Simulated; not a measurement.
# Preparing LaOF (P4/nmm) as a host crystal, part 2 of 2

Aim: the runs on the perfect crystal LaOF (P4/nmm) that a defect calculation needs first.

Plane-wave PAW DFT, LDA; single point of the host's primitive cell on a dense mesh (the session's first sound run).

So far: The structure; Primitive cell on a dense mesh; Self-consistent run; Defect free supercell relaxed from its symmetric sites.

## Step 5: Defect free supercell relaxed from displaced atoms

This step: plane-wave PAW DFT, LDA; relaxation of the defect-free supercell from random displacements, a test of the host's stability.

File pristine.rattled/input.yaml:

```yaml
crystal:
  lattice:
    - [8.0023895707, 0.0, 0.0]
    - [0.0, 8.0023895707, 0.0]
    - [0.0, 0.0, 11.4243539881]
  atoms:
    - { symbol: La, position: [0.25, 0.0, 0.3590008866] }
    - { symbol: La, position: [0.0, 0.25, 0.1409991134] }
    - { symbol: O, position: [0.0, 0.0, 0.25] }
    - { symbol: O, position: [0.25, 0.25, 0.25] }
    - { symbol: F, position: [0.25, 0.25, 0.0] }
    - { symbol: F, position: [0.0, 0.0, 0.0] }
    - { symbol: La, position: [0.25, 0.0, 0.8590008866] }
    - { symbol: La, position: [0.0, 0.25, 0.6409991134] }
    - { symbol: O, position: [0.0, 0.0, 0.75] }
    - { symbol: O, position: [0.25, 0.25, 0.75] }
    - { symbol: F, position: [0.25, 0.25, 0.5] }
    - { symbol: F, position: [0.0, 0.0, 0.5] }
    - { symbol: La, position: [0.25, 0.5, 0.3590008866] }
    - { symbol: La, position: [0.0, 0.75, 0.1409991134] }
    - { symbol: O, position: [0.0, 0.5, 0.25] }
    - { symbol: O, position: [0.25, 0.75, 0.25] }
    - { symbol: F, position: [0.25, 0.75, 0.0] }
    - { symbol: F, position: [0.0, 0.5, 0.0] }
    - { symbol: La, position: [0.25, 0.5, 0.8590008866] }
    - { symbol: La, position: [0.0, 0.75, 0.6409991134] }
    - { symbol: O, position: [0.0, 0.5, 0.75] }
    - { symbol: O, position: [0.25, 0.75, 0.75] }
    - { symbol: F, position: [0.25, 0.75, 0.5] }
    - { symbol: F, position: [0.0, 0.5, 0.5] }
    - { symbol: La, position: [0.75, 0.0, 0.3590008866] }
    - { symbol: La, position: [0.5, 0.25, 0.1409991134] }
    - { symbol: O, position: [0.5, 0.0, 0.25] }
    - { symbol: O, position: [0.75, 0.25, 0.25] }
    - { symbol: F, position: [0.75, 0.25, 0.0] }
    - { symbol: F, position: [0.5, 0.0, 0.0] }
    - { symbol: La, position: [0.75, 0.0, 0.8590008866] }
    - { symbol: La, position: [0.5, 0.25, 0.6409991134] }
    - { symbol: O, position: [0.5, 0.0, 0.75] }
    - { symbol: O, position: [0.75, 0.25, 0.75] }
    - { symbol: F, position: [0.75, 0.25, 0.5] }
    - { symbol: F, position: [0.5, 0.0, 0.5] }
    - { symbol: La, position: [0.75, 0.5, 0.3590008866] }
    - { symbol: La, position: [0.5, 0.75, 0.1409991134] }
    - { symbol: O, position: [0.5, 0.5, 0.25] }
    - { symbol: O, position: [0.75, 0.75, 0.25] }
    - { symbol: F, position: [0.75, 0.75, 0.0] }
    - { symbol: F, position: [0.5, 0.5, 0.0] }
    - { symbol: La, position: [0.75, 0.5, 0.8590008866] }
    - { symbol: La, position: [0.5, 0.75, 0.6409991134] }
    - { symbol: O, position: [0.5, 0.5, 0.75] }
    - { symbol: O, position: [0.75, 0.75, 0.75] }
    - { symbol: F, position: [0.75, 0.75, 0.5] }
    - { symbol: F, position: [0.5, 0.5, 0.5] }
basis:
  ecutwfc: 420
  xc_grid: 2
hamiltonian:
  xc: lda
kpoints:
  mp_grid: { grid: [1, 1, 1] }
scf:
  occupations: { method: fermi_dirac, width: 0.01 }
  max_iter: 80
output:
  forces: true
relax:
  f_tol: 0.01
  max_steps: 120
  random_displacement: { amplitude: 0.08, seed: 57 }
checkpoint:
  write: "../pristine.rattled.run"
  compress: false
  write_wavefunctions: false
  write_every: 100000
```

On the command line:

```console
> dft run input.yaml --threads 4 --pin off --max-ram 7536MiB --backend cpu --events-out ev --progress --plain --runs-dir out
```

Numbers of over 12 decimals in the logs are rounded to 6 here.

The log of the run:

```text
[...]
Crystal: 48 atoms, lattice volume = 731.596 Å³
Basis set: ecut = 420 eV, 14327 PW (Γ), exchange–correlation on 108×108×160 points (8 copies of the dense FFT grid, shifted against one another)
Bands: 240, of which v1, the nominal top of the filled ones, is band 192 counted from 1 (191 counted from 0)
Symmetry: 1 space group operations
k-points: 1
[...]
SCF iter   1: F=—  HF=-118903.351030 eV  |F-HF|=—  |Δ(HF+E_count)|=         —  Δρ=1.62e-2  dr2=1.59e0  ethr=1.77e-3  ⟨swp⟩=9.0  Hψ=1094  notcnv=0  defer=15
[...]
SCF iter   8: F=-118902.962142 eV  HF=-118902.962141 eV  |F-HF|=4.23e-7  |Δ(HF+E_count)|=   3.43e-7  Δρ=1.02e-5  dr2=6.35e-7  ethr=6.51e-10  ⟨swp⟩=3.0  Hψ=848  notcnv=0
SCF 1 converged in 8 iterations: F = -118902.962142 eV  dr2 = 6.35e-7
[...]
relax step   1: F+E_penalty+E_count = -118902.96214152 eV  Δ(F+E_penalty+E_count) = +0.000e0 eV  max|allowed force component| = 1.693e0 eV/Å  Δτ_max = 0.0000 Å  (8 SCF iters, dr2 threshold 2.50e-6 eV, accepted)
[...]
relax step   2: F+E_penalty+E_count = -118902.67105899 eV  Δ(F+E_penalty+E_count) = +2.911e-1 eV  max|allowed force component| = 2.511e0 eV/Å  Δτ_max = 0.1965 Å  (8 SCF iters, dr2 threshold 1.00e-4 eV, rejected (line search))
relax step   3: F+E_penalty+E_count = -118904.22259748 eV  Δ(F+E_penalty+E_count) = -1.260e0 eV  max|allowed force component| = 3.724e-2 eV/Å  Δτ_max = 0.0928 Å  (10 SCF iters, accepted)
SCF iter   1: F=—  HF=-118904.224849 eV  |F-HF|=—  |Δ(HF+E_count)|=         —  Δρ=8.82e-4  dr2=3.28e-3  ethr=1.76e-5  ⟨swp⟩=3.0  Hψ=388  notcnv=0  defer=44
[...]
SCF iter   7: F=-118904.224554 eV  HF=-118904.224554 eV  |F-HF|=1.80e-9  |Δ(HF+E_count)|=   2.40e-8  Δρ=1.21e-6  dr2=9.45e-9  ethr=2.60e-11  ⟨swp⟩=4.0  Hψ=718  notcnv=0
SCF 4 converged in 7 iterations: F = -118904.224554 eV  dr2 = 9.45e-9
relax step   4: F+E_penalty+E_count = -118904.22455384 eV  Δ(F+E_penalty+E_count) = -1.956e-3 eV  max|allowed force component| = 1.778e-3 eV/Å  Δτ_max = 0.0096 Å  (7 SCF iters, accepted)
SCF converged after 7 iterations
Free energy (F): -118904.224554 eV
[...]
Internal energy: -118904.224554 eV  (E = F + TS)
E sigma→0 (E₀):  -118904.224554 eV
Fermi energy:    10.673162 eV
[...]
--- Forces (eV/Å), atoms counted from 1 ---
  atom   1  La     0.00051760     0.00028958    -0.00121029
  atom   2  La    -0.00012722     0.00033581     0.00097242
  atom   3  O     -0.00028847    -0.00051955    -0.00001364
  atom   4  O     -0.00014097    -0.00009061    -0.00043786
  atom   5  F     -0.00004844    -0.00014882    -0.00043369
  atom   6  F     -0.00030385     0.00068592     0.00002060
  atom   7  La    -0.00004191    -0.00032385    -0.00175753
  atom   8  La     0.00003274     0.00056022     0.00140375
  atom   9  O      0.00019899    -0.00043395     0.00046259
  atom  10  O      0.00023866     0.00012952    -0.00030303
  atom  11  F     -0.00023970     0.00038808    -0.00015606
  atom  12  F      0.00025682     0.00031456     0.00003696
  atom  13  La    -0.00039995     0.00036536    -0.00130674
  atom  14  La    -0.00017949    -0.00015050     0.00157646
  atom  15  O      0.00002121     0.00061619     0.00003852
  atom  16  O      0.00038056    -0.00019100     0.00032204
  atom  17  F     -0.00031457    -0.00064628    -0.00019050
  atom  18  F     -0.00018662    -0.00067797     0.00010790
  atom  19  La    -0.00007600    -0.00017818    -0.00177785
  atom  20  La    -0.00008286     0.00004664     0.00126304
  atom  21  O      0.00033658     0.00021128     0.00005571
  atom  22  O      0.00027211    -0.00002350    -0.00071878
  atom  23  F      0.00002151     0.00006055    -0.00013674
  atom  24  F     -0.00082764     0.00008863     0.00015112
  atom  25  La    -0.00013246    -0.00006420    -0.00127231
  atom  26  La    -0.00004534     0.00006357     0.00172110
  atom  27  O     -0.00051953     0.00060316     0.00055129
  atom  28  O      0.00066839     0.00017062    -0.00042795
  atom  29  F     -0.00056557    -0.00005342     0.00023515
  atom  30  F     -0.00063689    -0.00063229     0.00065530
  atom  31  La     0.00016757    -0.00021047    -0.00144984
  atom  32  La     0.00013876     0.00003237     0.00149950
  atom  33  O     -0.00006134     0.00027597     0.00032654
  atom  34  O      0.00043157    -0.00015030     0.00033323
  atom  35  F     -0.00014721     0.00013625    -0.00001713
  atom  36  F      0.00075210     0.00012038     0.00010570
  atom  37  La     0.00005469    -0.00006109    -0.00154880
  atom  38  La    -0.00026759    -0.00011839     0.00159656
  atom  39  O      0.00040747    -0.00033945     0.00000236
  atom  40  O     -0.00069196     0.00006872    -0.00078492
  atom  41  F      0.00093520    -0.00025502    -0.00024815
  atom  42  F      0.00040987     0.00046019     0.00037266
  atom  43  La     0.00035772     0.00011863    -0.00122765
  atom  44  La     0.00013608    -0.00010759     0.00153753
  atom  45  O      0.00032597    -0.00042481     0.00046553
  atom  46  O     -0.00024339     0.00003332    -0.00033914
  atom  47  F      0.00005768    -0.00015778    -0.00046855
  atom  48  F     -0.00051874    -0.00021377     0.00041069
  max |Σ_I F_I| component: 3.22e-5 eV/Å
--- Relaxed structure (4 steps of the walk, 3 accepted, 0 SCFs on fresh bases) ---
  F+E_penalty+E_count = -118904.22455384 eV   max|allowed force component| = 1.778e-3 eV/Å
  atoms:
    - { symbol: La, position: [0.250690, 0.000252, 0.360160] }
    - { symbol: La, position: [0.000698, 0.250263, 0.141643] }
    - { symbol: O, position: [0.000696, 0.000286, 0.250895] }
    - { symbol: O, position: [0.250718, 0.250259, 0.250913] }
    - { symbol: F, position: [0.250662, 0.250277, 0.000919] }
    - { symbol: F, position: [0.000694, 0.000220, 0.000895] }
    - { symbol: La, position: [0.250686, 0.000284, 0.860170] }
    - { symbol: La, position: [0.000683, 0.250264, 0.641635] }
    - { symbol: O, position: [0.000681, 0.000288, 0.750890] }
    - { symbol: O, position: [0.250682, 0.250277, 0.750914] }
    - { symbol: F, position: [0.250690, 0.250247, 0.500907] }
    - { symbol: F, position: [0.000686, 0.000243, 0.500893] }
    - { symbol: La, position: [0.250707, 0.500258, 0.360162] }
    - { symbol: La, position: [0.000697, 0.750265, 0.141636] }
    - { symbol: O, position: [0.000700, 0.500238, 0.250895] }
    - { symbol: O, position: [0.250677, 0.750263, 0.250900] }
    - { symbol: F, position: [0.250742, 0.750309, 0.000913] }
    - { symbol: F, position: [0.000695, 0.500331, 0.000895] }
    - { symbol: La, position: [0.250678, 0.500280, 0.860170] }
    - { symbol: La, position: [0.000684, 0.750268, 0.641642] }
    - { symbol: O, position: [0.000671, 0.500260, 0.750895] }
    - { symbol: O, position: [0.250668, 0.750278, 0.750923] }
    - { symbol: F, position: [0.250694, 0.750256, 0.500910] }
    - { symbol: F, position: [0.000726, 0.500268, 0.500894] }
    - { symbol: La, position: [0.750692, 0.000263, 0.360167] }
    - { symbol: La, position: [0.500700, 0.250265, 0.141634] }
    - { symbol: O, position: [0.500705, 0.000238, 0.250881] }
    - { symbol: O, position: [0.750673, 0.250262, 0.250913] }
    - { symbol: F, position: [0.750750, 0.250285, 0.000900] }
    - { symbol: F, position: [0.500720, 0.000333, 0.000878] }
    - { symbol: La, position: [0.750681, 0.000280, 0.860160] }
    - { symbol: La, position: [0.500673, 0.250273, 0.641631] }
    - { symbol: O, position: [0.500680, 0.000267, 0.750885] }
    - { symbol: O, position: [0.750662, 0.250277, 0.750896] }
    - { symbol: F, position: [0.750698, 0.250255, 0.500905] }
    - { symbol: F, position: [0.500661, 0.000267, 0.500887] }
    - { symbol: La, position: [0.750701, 0.500264, 0.360169] }
    - { symbol: La, position: [0.500704, 0.750268, 0.141633] }
    - { symbol: O, position: [0.500698, 0.500285, 0.250888] }
    - { symbol: O, position: [0.750726, 0.750259, 0.250921] }
    - { symbol: F, position: [0.750627, 0.750278, 0.000912] }
    - { symbol: F, position: [0.500668, 0.500225, 0.000885] }
    - { symbol: La, position: [0.750672, 0.500272, 0.860158] }
    - { symbol: La, position: [0.500677, 0.750277, 0.641636] }
    - { symbol: O, position: [0.500669, 0.500287, 0.750883] }
    - { symbol: O, position: [0.750688, 0.750275, 0.750914] }
    - { symbol: F, position: [0.750680, 0.750270, 0.500921] }
    - { symbol: F, position: [0.500714, 0.500268, 0.500884] }
```

Elapsed: 17 s, on 4 threads of Intel Xeon Platinum 8259CL at 2.50GHz (Skylake/Cascade Lake), shared host; peak memory 0.96 GiB; 58 s of CPU time.

Step by step:

```
step  energy less that of the first step (eV)  largest force component (eV/Å)
   1                                   0.0000                          1.6932
   2                                   0.2911                          2.5110
   3                                  -1.2605                          0.0372
   4                                  -1.2624                          0.0018
```

Relaxation step 2 was tried and not accepted.

The relaxation ends 26 meV an atom lower than the displaced start, with a largest force component of 0.0018 eV/Å.

## Step 6: What came out

| Quantity | Value |
| --- | --- |
| supercell relaxed in its symmetry less the displaced and relaxed one | 0.000 eV |
| energy an atom at the zone centre alone less that on the dense mesh | 0.034 eV |

**Reading.** Step 5: The energy fell by 1.262 eV from the randomly displaced start; the atoms end within 0.005 Å of the sites as typed, once the mean shift is taken out. The displaced cell ends within 0.01 eV of the symmetric one relaxed in its symmetry, so no lower structure shows in this supercell. All at zero temperature.

[Logs are printed without paths, hosts, clocks, repeated set-up lines and the standing remarks that a program may print on its own settings, such as how far it seeks lower states.]

[Hosts, paths, dates, database ids (printed as entryN), source tags and the programs' standing remarks are cut or masked in the printed files.]

[Runs of the host that timed out are not shown.]

[For some hosts the program warned that the k-mesh of the response run may be too coarse for force constants and the static dielectric constant; such warnings are not always shown.]
